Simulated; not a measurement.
# SrCd2P2 (P-3m1): V_P, q = +1, part 2 of 3

Wanted: the geometry of V_P at charge +1 in SrCd2P2 (P-3m1), and the states that it brings. We take a cell of 40 host atoms with 1 P taken out.

Plane-wave PAW DFT, PBEsol and LDA; relaxation and single points of a defect supercell at fixed charge in a uniform background.

So far: The starting structure; Geometry, PBEsol.

**3. Levels and charges at this geometry**

Level of this step: plane-wave PAW DFT, PBEsol; single point of a charged defect supercell on the structure relaxed with PBEsol.

Defect states can disperse in a cell of this size, so the energy is taken again at a 2×2×2 shifted mesh, on the relaxed structure. This run also reports how far each state near the gap is spread.

The sampling is now a 2×2×2 shifted mesh.

Contents of qp1.point/input.yaml:

```yaml
crystal:
  checkpoint: "../qp1.relax.run"
  host: checkpoint
total_charge: 1
basis:
  ecutwfc: 420
  xc_grid: 2
hamiltonian:
  xc: pbesol
kpoints:
  mp_grid: { grid: [2, 2, 2], shift: [0.5, 0.5, 0.5] }
scf:
  occupations: { method: fermi_dirac, width: 0.01 }
  max_iter: 100
output:
  forces: true
  eigenvalues: true
  charged_corrections:
    epsilon: [12.06, 12.06, 10.95]
    static_epsilon: [18.72, 18.72, 23.6]
    defect_position: [0.333333, 0.666667, 0.372837]
  eigenstates: { localisation: true }
  populations: true
  band_densities: [{ bands: [v1, v1] }, { bands: [c1, c1] }]
  write_density: true
  write_potential: true
  volumetric_format: npy
  elf: true
checkpoint:
  read: "../qp1.relax.run"
  write: "../qp1.point.run"
  compress: false
  write_wavefunctions: false
  write_every: 100000
```

Started as:

```console
$ dft run input.yaml --threads 4 --pin off --max-ram 6594MiB --backend cpu --events-out ev --progress --plain --runs-dir out
```

Numbers of over 12 decimals in the logs are rounded to 6 here.

What it wrote:

```text
[...]
crystal.checkpoint: the structure is that of <dir>, a `relax` run, at its step 5: its result, under pbesol at a charge of 1 e; 39 atoms read, 0 with a starting moment; crystal.structure_sha256 for this input is
[...]
Crystal: 39 atoms, lattice volume = 924.281 Å³
Basis set: ecut = 420 eV, 18007 PW (Γ), exchange–correlation on 120×120×200 points (8 copies of the dense FFT grid, shifted against one another)
Bands: 285, of which v1, the nominal top of the filled ones, is band 237 counted from 1 (236 counted from 0)
Symmetry: 1 space group operations
[...]
k-points: 4 of 8 (time reversal used)
[...]
Stability of the state it starts from, as read at its close in the unpolarized treatment: not read negative (Ritz values of 1 − χ₀K, real part plus size of imaginary part, from 1.1 to 1.8, by its mixing steps under no symmetry)
[...]
iter 1 solved again at ethr=3.07e-4 eV; its pass at ethr=3.10e-3 eV (dr2=1.46e0 eV) is discarded
[...]
SCF iter   9: F=-170015.571082 eV  HF=-170015.571082 eV  |F-HF|=1.79e-8  |Δ(HF+E_count)|=   2.46e-7  Δρ=2.33e-6  dr2=9.45e-8  ethr=2.11e-11  ⟨swp⟩=19.5  Hψ=10429  notcnv=0
SCF 1 converged in 9 iterations: F = -170015.571082 eV  dr2 = 9.45e-8
[...]
SCF converged after 9 iterations
Free energy (F): -170015.571082 eV
[...]
Internal energy: -170015.571082 eV  (E = F + TS)
E sigma→0 (E₀):  -170015.571082 eV
Fermi energy:    9.720055 eV
[...]
--- Forces (eV/Å), atoms counted from 1 ---
  atom   1  Sr     0.00852093    -0.00505148    -0.04029164
  atom   2  Cd     0.02275371    -0.06541298    -0.06825935
  [... 7 atoms left out ...]
  atom  10  P      0.01476877    -0.05687598     0.92628138
  [... 1 atom left out ...]
  atom  12  Cd     0.00222128    -0.00184568    -0.06420836
  atom  13  Cd    -0.02510854     0.01513723     0.00129463
  [... 1 atom left out ...]
  atom  15  Sr     0.06470336     0.04682526    -0.40216398
  [... 3 atoms left out ...]
  atom  19  P     -0.01577690     0.00934118     0.90922338
  [... 5 atoms left out ...]
  atom  25  Sr    -0.00631371    -0.07787925    -0.40017427
  [... 5 atoms left out ...]
  atom  31  Cd     0.06691838     0.01155288    -0.06721492
  [... 3 atoms left out ...]
  atom  35  Sr    -0.07375931     0.04290739    -0.41148092
  [... 3 atoms left out ...]
  atom  39  P      0.05555063     0.01500115     0.92444443
  max |Σ_I F_I| component: 2.95e-6 eV/Å
[...]
F Makov-Payne    = n/a  (the rows are of the electrons' constant alone; dft place-levels tells what screens the charge)
[...]
--- Band table (eV) ---
[...]
[... further k-points left out ...]
--- Löwdin populations: 39 sites ---
  site symbol       q [e]
     0     Sr      8.4541
     1     Cd     19.0012
  [... 7 atoms left out ...]
     9      P      6.5058
  [... 1 atom left out ...]
    11     Cd     19.0057
    12     Cd     18.9979
  [... 1 atom left out ...]
    14     Sr      8.4968
  [... 3 atoms left out ...]
    18      P      6.5022
  [... 5 atoms left out ...]
    24     Sr      8.4968
  [... 5 atoms left out ...]
    30     Cd     19.0005
  [... 3 atoms left out ...]
    34     Sr      8.4932
  [... 3 atoms left out ...]
    38      P      6.5058
  spilling = 0.014046 (of n_electrons = 474.000000)
--- Band densities, each state counted as filled ---
  window                                       electrons  max residual (eV)  cut levels
  bands: [v1, v1]                               2.000000             2.7e-9           0
  bands: [c1, c1]                               2.000000             1.1e-4           0
```

The job ended after 82 s (4 threads of Arm Neoverse V2, shared host; peak memory 4.6 GiB).

Under PBEsol at a 2×2×2 shifted mesh the largest force component on this structure is 0.93 eV/Å, so it isn't at rest in these settings.

From eigenstates.tsv, first k-point; energies on the run's zero. The participation number counts the atoms that a state is spread over, of 39; bands count from 0.

```
spin  band  energy (eV)  occupation  participation  largest share on  share
both   231        8.480        2.00           22.3               P28   0.10
both   232        8.567        2.00           22.1               P24   0.10
both   233        8.589        2.00           21.3               P18   0.10
both   234        8.690        2.00           22.6               P24   0.09
both   235        8.891        2.00           25.2               P19   0.07
both   236        9.185        2.00           19.3               P14   0.08
both   237       10.210        0.00           10.6              Cd31   0.19
both   238       10.919        0.00           13.4              Cd12   0.17
both   239       11.144        0.00           23.7              Sr25   0.10
both   240       11.444        0.00           32.7               P24   0.06
both   241       11.501        0.00           30.9              Cd27   0.05
```

Under PBEsol at the first k-point of a 2×2×2 shifted mesh, the highest filled state is spread over 19 of 39 atoms, and the lowest empty one, 1.02 eV above it, is spread over 11 of 39 atoms.

Valence electrons by atom (Löwdin), nearest atoms first, with the excess over far atoms of the same element, which can also hold differences between inequivalent host sites (the log counts sites from 0):

```
atom  distance from the centre (Å)  electrons  excess
Cd13                          2.56     18.998   0.141
 Cd2                          2.61     19.001   0.144
Cd12                          2.62     19.006   0.149
Cd31                          2.62     19.001   0.143
Sr35                          3.25      8.493   0.038
Sr15                          3.25      8.497   0.042
Sr25                          3.26      8.497   0.042
 P10                          4.25      6.506   0.023
```

Smooth density of the highest filled band in the ac plane at fractional y = 0.667, through the centre, with atoms of Cd and P within 0.45 Å of it.

Ten steps, logarithmic in the rise over the least value, from '_' (0.01 × 1e-2 Å⁻³) to '@' (1.57 × 1e-2 Å⁻³), each cell a mean:
```
--====--::::::----====------==--------======----
==------==++**++**####**++==--====******##%%##**
++==--==**##%%**++%%%%##**==--==**##%%##++%%%%##
++==----++##%%##++##%%##++======**##%%%%****##**
====------++**++==++++++==========**####**++====
::::::....::::::::::::::::----::----======----::
__________..==++==::....__________::==**++----..
::----::::..==**##**::::--====--..__--****++::..
==++++==--::..------..==******++==::..::--::..--
++****++--..________::==**##**++==::........::==
++++++--::..........::==++++++==::..........::==
----------==========----====--::__..::::--------
::::--++++**********++++++==--::..::--==++++==--
::--++**################****++======++**####**++
==++**##%%%%%%%%%%%%%%%%%%##******####++++####**
++**##%%%%%%@@@@@@@@@@%%%%%%##****##%%##==******
++++**##%%@@@@@@@@@@@@@@%%%%##**++++**++==--====
--==++**##%%%%%%%%@@@@%%##**++--::::::::....::::
--==----==**##@@@@######++==--::::--++**++==::::
**####**==--++##%%##++==********++++##%%@@%%++==
##%%%%##****++****++++**##%%%%##++==--==**==--**
##%%%%##**++++++++++++**######**==::..____..==**
******==--::----==----====++++==--::..____..--++
==++==::____..::::::::....::------::..______..--
```
Columns run along a (8.6 Å), rows up along c (14.4 Å). Atoms in or near the plane, at fractional coordinates: Cd at (0.33, 0.20), Cd at (0.33, 0.69), P at (0.33, 0.88), Cd at (0.83, 0.18), P at (0.83, 0.38), Cd at (0.84, 0.69), P at (0.84, 0.88).

Smooth density of the lowest empty band in the ac plane at fractional y = 0.667, through the centre, with atoms of Cd and P within 0.45 Å of it.

Values in units of 1e-2 Å⁻³, 13 rows by 16 columns, each cell a mean:
```
0.1 0.1 0.0 0.0 0.0 0.0 0.0 0.0 0.0 0.1 0.1 0.1 0.2 0.2 0.1 0.1
0.0 0.0 0.0 0.0 0.1 0.0 0.1 0.0 0.0 0.0 0.0 0.1 0.2 0.2 0.2 0.1
0.1 0.1 0.0 0.0 0.0 0.0 0.0 0.0 0.0 0.0 0.0 0.0 0.1 0.2 0.2 0.1
0.1 0.1 0.0 0.0 0.0 0.1 0.0 0.0 0.0 0.0 0.0 0.0 0.1 0.2 0.1 0.1
0.0 0.0 0.0 0.0 0.0 0.1 0.0 0.0 0.0 0.0 0.0 0.0 0.0 0.1 0.0 0.0
0.0 0.0 0.0 0.0 0.0 0.0 0.0 0.0 0.0 0.1 0.1 0.1 0.0 0.0 0.0 0.0
0.2 0.4 0.4 0.3 0.1 0.1 0.1 0.3 0.4 0.3 0.2 0.1 0.1 0.1 0.1 0.1
0.8 1.2 1.2 0.8 0.3 0.1 0.3 0.8 1.3 1.2 0.8 0.7 1.0 0.5 1.1 0.8
0.8 1.7 1.9 1.3 0.6 0.5 0.8 1.4 2.0 1.7 0.8 0.5 1.1 1.5 1.8 0.7
0.3 0.7 1.0 1.1 1.2 1.2 1.2 1.2 1.0 0.7 0.3 0.0 0.2 0.4 0.2 0.1
0.1 0.1 0.1 0.3 0.8 2.4 0.9 0.2 0.1 0.1 0.1 0.0 0.1 0.3 0.1 0.1
0.1 0.2 0.2 0.1 0.1 0.0 0.1 0.1 0.2 0.2 0.1 0.0 0.0 0.0 0.0 0.1
0.1 0.1 0.0 0.0 0.0 0.0 0.1 0.0 0.0 0.1 0.1 0.1 0.1 0.1 0.1 0.1
```
Columns run along a (8.6 Å), rows up along c (14.4 Å). Atoms in or near the plane, at fractional coordinates: Cd at (0.33, 0.20), Cd at (0.33, 0.69), P at (0.33, 0.88), Cd at (0.83, 0.18), P at (0.83, 0.38), Cd at (0.84, 0.69), P at (0.84, 0.88).

Electrostatic potential energy in the ac plane at fractional y = 0.667, through the centre, with atoms of Cd and P within 0.45 Å of it. With pseudopotentials it is smooth inside the atoms' cores, unlike the true potential.

Ten even steps from '0' (-29 eV) to '9' (13 eV), each cell a mean:
```
888899999999888899999999
999999743589999999743589
999997100048999997100048
999998400169999998410269
998999877899998999987899
999999877899999999877789
999997432368999997422358
999996310248999996311248
999998643479999998644579
999999988999999999999999
988999999999988999999999
888899999999988899999999
988899999999988899999999
999999999999999999744689
999999999999999997100048
999999999999999998300169
998999999999988999877899
999999866789999999887899
999997422358999998533468
999997311248999996310248
999998654579999998543479
999999999999999999988999
998999999999998999999999
888899999999888899999999
```
Columns run along a (8.6 Å; values clipped at the 3rd and 97th percentile), rows up along c (14.4 Å). Atoms in or near the plane, at fractional coordinates: Cd at (0.33, 0.20), Cd at (0.33, 0.69), P at (0.33, 0.88), Cd at (0.83, 0.18), P at (0.83, 0.38), Cd at (0.84, 0.69), P at (0.84, 0.88).

**4. Levels and charges at this geometry, LDA**

LDA on the same structure is run to see how far the result rests on the functional, though not on the errors that semilocal functionals share; the sampling changes too, to the zone centre alone, so differences hold both changes. This run also reports how far each state near the gap is spread.

The sampling is now the zone centre alone.

qp1.lda/input.yaml, as its differences from qp1.point/input.yaml of step 3:

```diff
@@ -8,5 +8,5 @@
 hamiltonian:
-  xc: pbesol
+  xc: lda
 kpoints:
-  mp_grid: { grid: [2, 2, 2], shift: [0.5, 0.5, 0.5] }
+  mp_grid: { grid: [1, 1, 1] }
 scf:
@@ -27,6 +27,4 @@
   volumetric_format: npy
-  elf: true
 checkpoint:
-  read: "../qp1.relax.run"
-  write: "../qp1.point.run"
+  write: "../qp1.lda.run"
   compress: false
```

What it wrote:

```text
[...]
Crystal: 39 atoms, lattice volume = 924.281 Å³
Basis set: ecut = 420 eV, 18007 PW (Γ), exchange–correlation on 120×120×200 points (8 copies of the dense FFT grid, shifted against one another)
Bands: 285, of which v1, the nominal top of the filled ones, is band 237 counted from 1 (236 counted from 0)
Symmetry: 1 space group operations
[...]
k-points: 1
[...]
SCF iter   1: F=—  HF=-168354.693579 eV  |F-HF|=—  |Δ(HF+E_count)|=         —  Δρ=7.80e-3  dr2=1.11e0  ethr=1.77e-3  ⟨swp⟩=10.0  Hψ=1429  notcnv=0  defer=26
[...]
SCF iter   9: F=-168354.429473 eV  HF=-168354.429473 eV  |F-HF|=3.09e-8  |Δ(HF+E_count)|=   2.00e-8  Δρ=1.72e-6  dr2=6.62e-8  ethr=2.11e-11  ⟨swp⟩=23.0  Hψ=2736  notcnv=0
SCF 1 converged in 9 iterations: F = -168354.429473 eV  dr2 = 6.62e-8
[...]
SCF converged after 9 iterations
Free energy (F): -168354.429473 eV
[...]
atom  35  Sr     0.02626529    -0.01523023     0.05915595
  [... 3 atoms left out ...]
  atom  39  P      0.00160986    -0.00009271     0.02894370
  max |Σ_I F_I| component: 1.56e-4 eV/Å
[...]
--- Band table (eV) ---
[...]
--- Löwdin populations: 39 sites ---
  site symbol       q [e]
     0     Sr      8.3928
     1     Cd     19.0400
  [... 7 atoms left out ...]
     9      P      6.5384
  [... 1 atom left out ...]
    11     Cd     19.0400
    12     Cd     18.9605
  [... 1 atom left out ...]
    14     Sr      8.4430
  [... 3 atoms left out ...]
    18      P      6.5383
  [... 5 atoms left out ...]
    24     Sr      8.4432
  [... 5 atoms left out ...]
    30     Cd     19.0392
  [... 3 atoms left out ...]
    34     Sr      8.4431
  [... 3 atoms left out ...]
    38      P      6.5384
  spilling = 0.014034 (of n_electrons = 474.000000)
--- Band densities, each state counted as filled ---
  window                                       electrons  max residual (eV)  cut levels
  bands: [v1, v1]                               2.000000             3.2e-9           1
  bands: [c1, c1]                               2.000000             9.3e-5           0
[key lines of the parts left out:]
Fermi energy:    9.841994 eV
```

The job ended after 9.7 s (4 threads; peak memory 1 GiB).

Under LDA at the zone centre alone the largest force component on this structure is 0.07 eV/Å.

Under LDA at the zone centre alone, the highest filled state is spread over 17 of 39 atoms, and the lowest empty one, 0.82 eV above it, is spread over 33 of 39 atoms.

Smooth density of the highest filled band in the ac plane at fractional y = 0.667, through the centre, with atoms of Cd and P within 0.45 Å of it.

Ten steps, logarithmic in the rise over the least value, from '_' (-0.01 × 1e-2 Å⁻³) to '@' (3.46 × 1e-2 Å⁻³), each cell a mean:
```
::..__..::----::..::----::____..::----::..------
==::..--++####**==####**==::..--++####++==**##**
++::::++##@@@@%%**@@@@%%**--..==**%%@@##++%%@@%%
++::::==##%%@@##++%%@@%%**--::==**%%%%##++%%%%##
--::----==++**==--++**++==------==++++--::==++++
....::..::::....__..::::....::..::::....__..::::
__________..--====--::______________--======..__
..::::::::..--****++::..::::::::..__--++++==..__
--======--::..----::..::========--....::::::..::
====++====::..______..--==++++==--::..______..--
----------::..______..::----------::..______..::
....::::::....______....::::........________....
____..........______..........__________________
......::......______....::::....................
::::::::::....______..::::::::::::::::::..::::::
::::::::::::..____....::::::::::::::::....::::::
....::::::::..____..::::::::::....______________
__....::::::::..__..::::::::..____....____......
::::::::::::==++++==--::::::::::::--========----
==++====--::==****++----====++++====**%%%%##====
**####**++--::____..::==++**##****==::--------++
**####**++--::..__..::==++**##**++==::..__..--++
==++++==--::..______..::====++==--::..______..--
..........______________............__________..
```
Columns run along a (8.6 Å), rows up along c (14.4 Å). Atoms in or near the plane, at fractional coordinates: Cd at (0.33, 0.20), Cd at (0.33, 0.69), P at (0.33, 0.88), Cd at (0.83, 0.18), P at (0.83, 0.38), Cd at (0.84, 0.69), P at (0.84, 0.88).

(Continued in part 3 of 3.)

[Logs are printed without paths, hosts, clocks, repeated set-up lines and the standing remarks that a program may print on its own settings, such as how far it seeks lower states.]

[Hosts, paths, dates, database ids (printed as entryN), source tags and the programs' standing remarks are cut or masked in the printed files.]

[A defect's name tells the site on which it was built; relaxed atoms can leave that site.]

[For some hosts the program warned that the k-mesh of the response run may be too coarse for force constants and the static dielectric constant; such warnings are not shown here.]
